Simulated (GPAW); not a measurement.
**GaP: plasmons and their dispersion**

Aim: the loss function of GaP against energy and momentum transfer, as electron energy-loss or inelastic X-ray scattering sees it.

Method: DFT, LDA, plane-wave PAW (GPAW data sets), scalar-relativistic, RPA, finite momentum transfer, in GPAW 26.7.0.

**1. The structure**

The structure is cubic, space group F-43m (No. 216). Conventional cell: a = 5.451 Å, b = 5.451 Å, c = 5.451 Å, α = 90.00°, β = 90.00°, γ = 90.00°. Nearest to Ga lie 4 P at 2.36 Å. P has 4 Ga at 2.36 Å nearest. Farther neighbours are not listed.

**2. Ground state**

First the ground state: is it a metal or has it a gap?

This step: DFT, LDA, plane-wave PAW (GPAW data sets), scalar-relativistic, ground state (GPAW 26.7.0).

Input file gs.py:

```python
from ase import Atoms
from ase.dft.bandgap import bandgap
from gpaw import GPAW, PW, FermiDirac

atoms = Atoms(['Ga', 'P'],
              cell=[[0.000000000000, 2.725250000000, 2.725250000000],
                    [2.725250000000, 0.000000000000, 2.725250000000],
                    [2.725250000000, 2.725250000000, 0.000000000000]],
              scaled_positions=[[0.000000000000, 0.000000000000, 0.000000000000],
                                [0.750000000000, 0.750000000000, 0.750000000000]],
              pbc=[True, True, True])
atoms.calc = GPAW(mode=PW(500), xc='LDA', kpts={'size': (7, 7, 7), 'gamma': True},
                  occupations=FermiDirac(0.05), maxiter=150, txt='gs.txt')
print('energy (eV)', atoms.get_potential_energy())
print('Fermi level (eV)', atoms.calc.get_fermi_level())
print('valence electrons', atoms.calc.get_number_of_electrons())
print('gap (eV)', bandgap(atoms.calc, output=None)[0])
print('direct gap (eV)', bandgap(atoms.calc, direct=True, output=None)[0])
atoms.calc.write('gs.gpw')
```

Launch:

```console
OMP_NUM_THREADS=1 python gs.py
```

Numbers of over 12 decimals in the logs are rounded to 6 here.

What it wrote:

```text
__  _  _
 | _ |_)|_||  |
 |__||  | ||/\| - 26.7.0

Versions:
  Python: 3.12.14
  ASE:    3.29.0
  Numpy:  2.5.5
  Scipy:  1.18.1
  Libxc:  7.0.0

Input parameters:
  mode=PW(ecut=500.0),
  kpts=MonkhorstPack(size=(7, 7, 7), gamma=True),
  maxiter=150,
  occupations=Occupations(name='fermi-dirac', width=0.05, fixmagmom=False),
  xc=XC(name='LDA')

Diagonalizing LCAO Hamiltonian
Converting LCAO to pw mode

[...]
|          6 |         8.546 |     0.000 |
|          7 |         8.546 |     0.000 |

Gap: 1.461 eV
Transition (v -> c):
  (s=0, k=0, n=3, [0.00, 0.00, 0.00]) -> (s=0, k=16, n=4, [0.43, 0.43, 0.00])
Direct/indirect transitions are different
Direct gap: 1.686 eV
Transition at: (s=0, k=0, n=3, [0.00, 0.00, 0.00])

--- standard output ---
energy (eV) -10.356880
Fermi level (eV) 5.424220
valence electrons 8.0
gap (eV) 1.460947
direct gap (eV) 1.686403
[key lines of the parts left out:]
Converged in 8 steps
Free energy:     -10.356880
dipole moment: (-10.875688, -10.875688, -10.875688)  # |e|*Ang
```

The job ended after 3.6 s (1 thread of Arm Neoverse V1, shared host; peak memory 0.12 GiB).

This step gave:

```
energy                 : -10.36 eV
Fermi energy           : 5.424 eV
gap on the k-mesh      : 1.461 eV
direct gap on the mesh : 1.686 eV
electrons              : 8
```

There is a gap, 1.46 eV on this mesh (points off the mesh can give less).

**3. Bands for the response**

At the fixed density, many empty bands are solved on the mesh of the response, since the spectrum sums over them.

This step: DFT, LDA, plane-wave PAW (GPAW data sets), scalar-relativistic, bands at fixed density (GPAW 26.7.0).

Input file nscf.py:

```python
from ase.dft.bandgap import bandgap
from gpaw import GPAW, FermiDirac

calc = GPAW('gs.gpw').fixed_density(kpts={'size': (16, 16, 16), 'gamma': True}, nbands=32, convergence={'bands': 26},
                                    occupations=FermiDirac(0.001), txt='nscf.txt')
print('gap (eV)', bandgap(calc, output=None)[0])
print('direct gap (eV)', bandgap(calc, direct=True, output=None)[0])
print('top band over the Fermi level (eV)', min(calc.get_eigenvalues(kpt=k)[25] for k in range(len(calc.get_ibz_k_points()))) - calc.get_fermi_level())
calc.write('full.gpw', mode='all')
```

Launch:

```console
OMP_NUM_THREADS=1 python nscf.py
```

What it wrote:

```text
Diagonalizing LCAO Hamiltonian
Converting LCAO to pw mode
convergence criteria:
- Maximum integral of absolute [eigenst]ate change: 4e-08 eV^2 / valence electron
maximum number of iterations: 150

SCF iterations
|iter     |      energy | eigst |  dens |
|iter:   1||             | +3.43 |       |
|iter:   2||             | +1.63 |       |
|iter:   3||             | -0.68 |       |
|iter:   4||             | -2.23 |       |
|iter:   5||             | -3.96 |       |
|iter:   6||             | -5.34 |       |
|iter:   7||             | -6.81 |       |
|iter:   8||             | -7.67c|       |
SCF steps: 8
  __  _  _
 | _ |_)|_||  |
 |__||  | ||/\| - 26.7.0

Versions:
  Python: 3.12.14
  ASE:    3.29.0
  Numpy:  2.5.5
  Scipy:  1.18.1
  Libxc:  7.0.0

Input parameters:
  mode=PW(ecut=500.0),
  convergence={'bands': 26},
  gpts=array([20, 20, 20]),
  kpts=MonkhorstPack(size=(16, 16, 16), gamma=True),
  maxiter=150,
  nbands=32,
  occupations=Occupations(name='fermi-dirac', width=0.001, fixmagmom=False),
  parallel={},
  xc=XC(name='LDA')

--- standard output ---
gap (eV) 1.462266
direct gap (eV) 1.686403
top band over the Fermi level (eV) 27.683574
```

Elapsed: 53 s, on 1 thread; peak memory 0.24 GiB.

This step gave:

```
gap on the k-mesh : 1.462 eV
```

**4. Loss at finite momentum**

At finite momentum transfer the loss function −Im 1/ε shows plasmons and single-particle transitions.

This step: DFT, LDA, plane-wave PAW (GPAW data sets), scalar-relativistic, RPA, finite momentum transfer (GPAW 26.7.0).

Input file eels.py:

```python
import numpy as np
from gpaw.response.df import DielectricFunction

df = DielectricFunction('full.gpw', frequencies={'type': 'nonlinear', 'domega0': 0.03, 'omega2': 8},
                        ecut=50,
                        eta=0.1,
                        nbands=26,
                        txt='df.txt')
for i, q_c in enumerate([[0.0000000000, 0.0625000000, 0.0000000000], [0.0000000000, 0.1250000000, 0.0000000000], [0.0000000000, 0.1875000000, 0.0000000000], [0.0000000000, 0.3750000000, 0.0000000000], [0.0000000000, 0.5000000000, 0.0000000000]]):
    df.get_eels_spectrum(xc='RPA', q_c=np.array(q_c), filename=f'eels_{i}.csv')
```

Launch:

```console
OMP_NUM_THREADS=1 python eels.py
```

What it wrote:

```text
Using integrator: PointIntegrator
NonLinearFrequencyDescriptor(from 0.000 to 44.848 eV, 451 points)
Nonperiodic BCs:  [False False False]
Using integrator: PointIntegrator
NonLinearFrequencyDescriptor(from 0.000 to 44.848 eV, 451 points)
Nonperiodic BCs:  [False False False]

Calculating chi0 body with:
    Ground state adapter containing:
    Number of spins: 1
    Number of kpoints: 4096
    Number of irreducible kpoints: 145
    Number of completely occupied states: 4
    Number of partially occupied states: 4

    Linear response parametrization:
    q_c: [0.0, 0.0625, 0.0]
    Number of frequency points: 451
    Planewave cutoff: 50.0
    Number of bands: 26
    Number of planewaves: 27
    Broadening (eta): 0.1

Integrating chi0 body.

Symmetries of q_c:
    Direct symmetries (Uq -> q): 6
    Indirect symmetries (TUq -> q): 0
In total 6 allowed symmetries.

816 groups of equivalent kpoints. 80.078125% reduction.

Integral kind: spectral function
```

It took 60 s on 1 thread; peak memory 0.23 GiB.

Numbers from this step:

```
centre of weight of the strongest loss peak in the window : 17.39 eV
```

The momentum lies along (0.58, -0.58, 0.58); shown as far as the bands summed reach, 28 eV. The loss function −Im 1/ε(q,E) by energy loss; read off at these points:

```tsv
energy loss (eV)	q = 0.12 Å⁻¹	q = 0.25 Å⁻¹	q = 0.37 Å⁻¹	q = 0.75 Å⁻¹	q = 1.00 Å⁻¹
0.0	0	0	0	0	0
2.0	0.00414	0.00255	0.00218	0.00191	0.00191
4.0	0.0412	0.0422	0.0356	0.0183	0.0163
6.0	0.0848	0.0956	0.0887	0.0571	0.0665
8.0	0.155	0.175	0.138	0.129	0.105
10.0	0.306	0.263	0.277	0.193	0.189
12.0	0.492	0.457	0.461	0.355	0.281
14.0	1.19	1.05	0.903	0.667	0.457
16.0	3.13	2.74	2.33	1.18	0.739
17.6	3.40	3.64	3.33	1.77	1.12
18.0	3.38	3.38	3.65	2.03	1.26
19.0	3.14	3.03	3.09	2.78	1.46
20.0	1.48	1.64	1.86	2.71	1.68
22.0	0.548	0.586	0.700	1.49	2.32
24.0	0.292	0.329	0.375	0.655	1.17
26.0	0.191	0.200	0.205	0.262	0.459
```

The loss function −Im 1/ε(q,E) (q = 0.12 Å⁻¹) has its highest peak at 17.8 eV.

**5. What came out**

- centre of weight of the strongest loss peak in the window (loss at finite momentum, q = 0.12 per Å): 17.4 eV

In words: At q = 0.12 Å⁻¹ the loss function has distinct maxima near 17.9 eV. Loss at finite momentum: the centre of weight of the main loss peak, taken over the points above half height, moves from 17.4 eV at q = 0.12 Å⁻¹ to 21.3 eV at 1.00 Å⁻¹. Heights and fine structure depend on the k-mesh and the broadening typed. The window ends at 28 eV, and stronger loss can lie above it. Excitons are missing, and the LDA gap sets the onset of loss too low as a rule.

[Machine, clock and banner lines and Python warnings are left out of the logs.]

[Logs are printed without paths, hosts, clocks, repeated set-up lines and the standing remarks that a program may print on its own settings, such as how far it seeks lower states.]

[Hosts, paths, dates, database ids (printed as entryN), source tags and the programs' standing remarks are cut or masked in the printed files.]
